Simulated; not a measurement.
**Screening in Ba2CeSnO6 (Fm-3m)**

Aim: the electronic dielectric constant of Ba2CeSnO6 (Fm-3m) by perturbation theory, a sum over states and the RPA step of G0W0.

Main program and level: unnamed code; linear response on PBE, plane waves, PAW.

This is a report of a sequence of runs, with most program output left out.

In doubt: one-shot GW on d or f shells is unsure (step 4), so the values of those runs are not to be relied on.

### Step 1. Starting point

Symmetry: Fm-3m, No. 225, cubic system. Conventional cell: a = 8.659 Å, b = 8.659 Å, c = 8.659 Å, α = 90.00°, β = 90.00°, γ = 90.00°. Nearest to Ba lie 12 O at 3.06 Å. Ce has 6 O at 2.23 Å nearest. Nearest to Sn lie 6 O at 2.10 Å. Nearest to O lie 1 Sn at 2.10 Å and 1 Ce at 2.23 Å and 4 Ba at 3.06 Å. Farther neighbours and most contacts between anions are not listed.

The cell and positions are those that the Materials Project relaxed with its own functionals (PBE, PBE+U or r2SCAN), kept fixed. Spin-orbit coupling is left out unless a step names it.

### Step 2. Response to a homogeneous field

The response to a uniform field gives ε∞, a yardstick for the screening that GW builds on its mesh.

This step: dielectric response by perturbation theory, PBE, plane waves, PAW; PAW set soft_1.

Input file input.yaml:

```yaml
crystal:
  lattice:
    - [0.0, 4.32948904, 4.32948904]
    - [4.32948904, 0.0, 4.32948904]
    - [4.32948904, 4.32948904, 0.0]
  atoms:
    - { symbol: Ba, position: [0.25, 0.25, 0.25] }
    - { symbol: Ba, position: [0.75, 0.75, 0.75] }
    - { symbol: Ce, position: [0.0, 0.0, 0.0] }
    - { symbol: Sn, position: [0.5, 0.5, 0.5] }
    - { symbol: O, position: [0.74212518, 0.25787482, 0.25787482] }
    - { symbol: O, position: [0.25787482, 0.74212518, 0.74212518] }
    - { symbol: O, position: [0.25787482, 0.74212518, 0.25787482] }
    - { symbol: O, position: [0.74212518, 0.25787482, 0.74212518] }
    - { symbol: O, position: [0.25787482, 0.25787482, 0.74212518] }
    - { symbol: O, position: [0.74212518, 0.74212518, 0.25787482] }
kpoints:
  mp_grid: { grid: [4, 4, 4] }
hamiltonian:
  xc: pbe
  pseudopotentials: { kind: paw, paw: { folder: soft_1 } }
scf:
  occupations: { method: fixed }
dielectric: {}
```

Launch:

```bash
$ dft run input.yaml --threads 2 --pin off --max-ram 92160MiB --backend cuda --events-out ev --progress --plain --runs-dir out --devices 1 --max-vram 13GiB
```

Run time: 42 s. Hardware: 1 × NVIDIA H100 80GB HBM3 (shared by 6 runs) with 2 threads of AMD EPYC 7R13 (Zen 3), shared host; peak memory 1.6 GiB.

Numbers from this step:

```
stated error of ε∞ : 0.034
```

One over ε∞ averages 0.20, somewhat under the quarter of exact exchange in PBE0.

High-frequency dielectric tensor:

```
4.98 0.00 0.00
0.00 4.98 0.00
0.00 0.00 4.98
```

Born effective charge (e), principal values of the symmetric part by kind of site:

| atom | atoms with these values | low | middle | high | mean |
| --- | --- | --- | --- | --- | --- |
| Ba1 | 2 | 2.75 | 2.75 | 2.75 | 2.75 |
| Ce3 | 1 | 5.10 | 5.10 | 5.10 | 5.10 |
| Sn4 | 1 | 5.08 | 5.08 | 5.08 | 5.08 |
| O5 | 6 | -3.99 | -1.92 | -1.92 | -2.61 |

In full for Sn4:

```
5.08 0.00 0.00
0.00 5.08 0.00
0.00 0.00 5.08
```

### Step 3. Independent-particle spectrum

The independent-particle spectrum shows where the oscillator strength lies, before excitons and local fields.

This step: independent-particle optics on PBE, plane waves, PAW; PAW set soft_1.

Changes to input.yaml since step 2:

```diff
@@ -17,3 +17,3 @@
 kpoints:
-  mp_grid: { grid: [4, 4, 4] }
+  mp_grid: { grid: [6, 6, 6] }
 hamiltonian:
@@ -23,2 +23,4 @@
   occupations: { method: fixed }
-dielectric: {}
+  n_extra_bands: 111
+output:
+  optics: { e_range: [0, 25], de: 0.1, sigma: 0.2 }
```

It took 28 s on 1 × NVIDIA H100 80GB HBM3 (shared by 6 runs) with 2 threads; peak memory 2.2 GiB.

Numbers from this step:

```
ε∞ without local fields (xx, yy, zz)                                   : 5.162, 5.162, 5.162
electrons in the f-sum (xx, yy, zz)                                    : 62.25, 62.25, 62.25
bands in the explicit sum (the static value is completed to all bands) : 152
```

The sum gives ε∞ = 5.16 without local fields.

The ε₂, xx=yy=zz has structure finer than the step of the table below, so its rows give means over 1 eV, whole bins alone (the curve runs from 0 to 25 eV). Peaks (eV: height): 3.8: 4.48, 6.5: 6.23, 17.0: 4.37.

Independent particles, no local fields, Gaussian width 0.2 eV. Table of ε₂, xx=yy=zz by photon energy; means over each step:

| photon energy (eV) | ε₂, xx=yy=zz |
| --- | --- |
| 1 | 0 |
| 2 | 0.171 |
| 3 | 1.76 |
| 4 | 3.46 |
| 5 | 1.44 |
| 6 | 5.37 |
| 7 | 5.60 |
| 8 | 4.08 |
| 9 | 3.59 |
| 10 | 3.21 |
| 11 | 2.38 |
| 12 | 1.42 |
| 13 | 1.35 |
| 14 | 0.812 |
| 15 | 0.995 |
| 16 | 2.24 |
| 17 | 4.00 |
| 18 | 3.41 |
| 19 | 2.93 |
| 20 | 1.75 |
| 21 | 1.02 |
| 22 | 0.806 |
| 23 | 0.708 |
| 24 | 0.647 |

Independent particles, no local fields, Gaussian width 0.2 eV. Loss function, xx=yy=zz against photon energy; read off at these points:

| photon energy (eV) | loss function, xx=yy=zz |
| --- | --- |
| 2.00 | 5.9e-5 |
| 2.50 | 0.0255 |
| 3.00 | 0.0365 |
| 3.50 | 0.0507 |
| 4.00 | 0.123 |
| 4.50 | 0.116 |
| 5.00 | 0.0183 |
| 5.50 | 0.0550 |
| 6.00 | 0.0859 |
| 6.50 | 0.116 |
| 7.00 | 0.154 |
| 7.50 | 0.187 |
| 8.00 | 0.225 |
| 8.50 | 0.248 |
| 9.00 | 0.254 |
| 9.50 | 0.250 |
| 10.00 | 0.311 |
| 10.50 | 0.361 |
| 11.00 | 0.407 |
| 11.50 | 0.515 |
| 12.00 | 0.696 |
| 12.50 | 0.514 |
| 13.00 | 0.537 |
| 13.50 | 0.567 |
| 14.00 | 0.391 |
| 14.50 | 0.199 |
| 15.00 | 0.163 |
| 15.50 | 0.149 |
| 16.00 | 0.150 |
| 16.50 | 0.171 |
| 17.00 | 0.203 |
| 17.50 | 0.267 |
| 18.00 | 0.276 |
| 18.50 | 0.315 |
| 19.00 | 0.350 |
| 19.50 | 0.286 |
| 20.00 | 0.347 |
| 20.50 | 0.579 |
| 21.00 | 0.710 |
| 21.50 | 0.899 |
| 22.00 | 1.11 |
| 22.50 | 1.28 |
| 23.00 | 1.48 |
| 23.50 | 1.36 |
| 24.00 | 1.45 |
| 24.50 | 1.98 |
| 24.80 | 2.41 |
| 25.00 | 2.20 |

### Step 4. RPA screening from the G0W0 run

G0W0 replaces the xc potential by the self-energy, built once from these orbitals. Only a window of levels is corrected, while the sums run over the empty bands that the input names. This step takes PAW set soft_1 files.

This step: G0W0 on PBE, plane waves, PAW; PAW set soft_1.

Changes to input.yaml since step 3:

```diff
@@ -17,3 +17,3 @@
 kpoints:
-  mp_grid: { grid: [6, 6, 6] }
+  mp_grid: { grid: [4, 4, 4] }
 hamiltonian:
@@ -23,4 +23,7 @@
   occupations: { method: fixed }
-  n_extra_bands: 111
-output:
-  optics: { e_range: [0, 25], de: 0.1, sigma: 0.2 }
+gw:
+  n_empty_bands: 890
+  ecut_chi: 180.0
+  qp_bands: [v3, c3]
+  qp_kpoints: band_edges
+  screening: { model: contour_deformation }
```

It took 55 s on 1 × NVIDIA H100 80GB HBM3 (shared by 6 runs) with 2 threads; peak memory 2.7 GiB.

This step gave:

- bands summed: 931
- RPA ε∞ on this mesh (eigenvalues): 4.764, 4.764, 4.764
- plane waves in the screening matrix: 893
- G0W0 gap on the mesh: 4.717 eV
- k of the valence top: 0, 0.25, -0.25
- k of the conduction bottom: 0, 0, -0.5
- starting gap on the mesh: 2.187 eV
- least direct G0W0 gap on the computed points: 4.721 eV

The gap on the mesh goes from 2.19 eV to 4.72 eV, a correction of +2.53 eV, though a band edge has moved to another state. The program marks an edge row as in doubt.

Mean over the mesh in bins of 0.25 1/Å. The static inverse dielectric function, diagonal by length of q+G:

| length of q+G (Å⁻¹) | static inverse dielectric function, diagonal |
| --- | --- |
| 0.34 | 0.235 |
| 0.57 | 0.276 |
| 0.77 | 0.321 |
| 1.01 | 0.381 |
| 1.27 | 0.446 |
| 1.51 | 0.505 |
| 1.75 | 0.564 |
| 2.00 | 0.618 |
| 2.26 | 0.671 |
| 2.51 | 0.715 |
| 2.76 | 0.756 |
| 3.01 | 0.790 |
| 3.25 | 0.817 |
| 3.50 | 0.841 |
| 3.75 | 0.861 |
| 4.00 | 0.879 |
| 4.25 | 0.895 |
| 4.50 | 0.909 |
| 4.74 | 0.921 |
| 4.99 | 0.932 |
| 5.25 | 0.943 |
| 5.49 | 0.951 |
| 5.75 | 0.959 |
| 6.01 | 0.966 |
| 6.25 | 0.972 |
| 6.50 | 0.976 |
| 6.75 | 0.981 |

### Step 5. The values together

Times are wall times on 1 × NVIDIA H100 80GB HBM3 (shared by 6 runs) with 2 threads of AMD EPYC 7R13 (Zen 3), shared host, good to a factor of about two.

| method | mesh | ε∞, low | middle | high | mean | time |
| --- | --- | --- | --- | --- | --- | --- |
| perturbation theory (local fields and xc kernel) | 4×4×4 (response on 64 points) | 4.98 | 4.98 | 4.98 | 4.98 | 42 s |
| sum over states (no local fields) | 6×6×6 | 5.16 | 5.16 | 5.16 | 5.16 | 28 s |
| RPA with local fields, on the GW mesh | 4×4×4 | 4.76 | 4.76 | 4.76 | 4.76 | 55 s |

### Step 6. Outcome

```json
{
  "perturbation theory (local fields and xc kernel)": "4.98, 4.98, 4.98",
  "sum over states (no local fields)": "5.16, 5.16, 5.16",
  "RPA with local fields, on the GW mesh": "4.76, 4.76, 4.76"
}
```

Mean Born effective charge: Ba1 2.75, Ce3 5.10, Sn4 5.08, O5 -2.61 e. The most distinct maxima of the ε₂, xx=yy=zz lie at 3.8, 6.5 and 17.0 eV, the highest at 6.5 eV. The most distinct maxima of the loss function, xx=yy=zz lie at 12.0 and 24.8 eV, the highest at 24.8 eV. The sum without local fields gives 5.16 in the mean against 4.98 by perturbation theory; local fields lower ε∞ and the xc kernel gives part of it back, though the sum also carries the error of its own mesh. The RPA values on the 4×4×4 mesh average 0.96 times those of perturbation theory (means 4.76 and 4.98). Without the xc kernel RPA should lie a little lower, as the mean does. PBE usually puts the gap too low, which tends to raise ε∞. Ions are clamped, so the lattice part of the static constant is not in these numbers.

[Paths, hosts, dates, memory and timing lines, banners, echoed tables and standing remarks are left out of the program output.]

[Logs are printed without paths, hosts, clocks, repeated set-up lines and the standing remarks that a program may print on its own settings, such as how far it seeks lower states.]

[Runs of the session that timed out or met a known fault of the program may be left out.]

[Cells called generated may have been cut or substituted from an entry of the Crystallography Open Database or the Materials Project.]

[Hosts, paths, dates, database ids (printed as entryN), source tags and the programs' standing remarks are cut or masked in the printed files.]
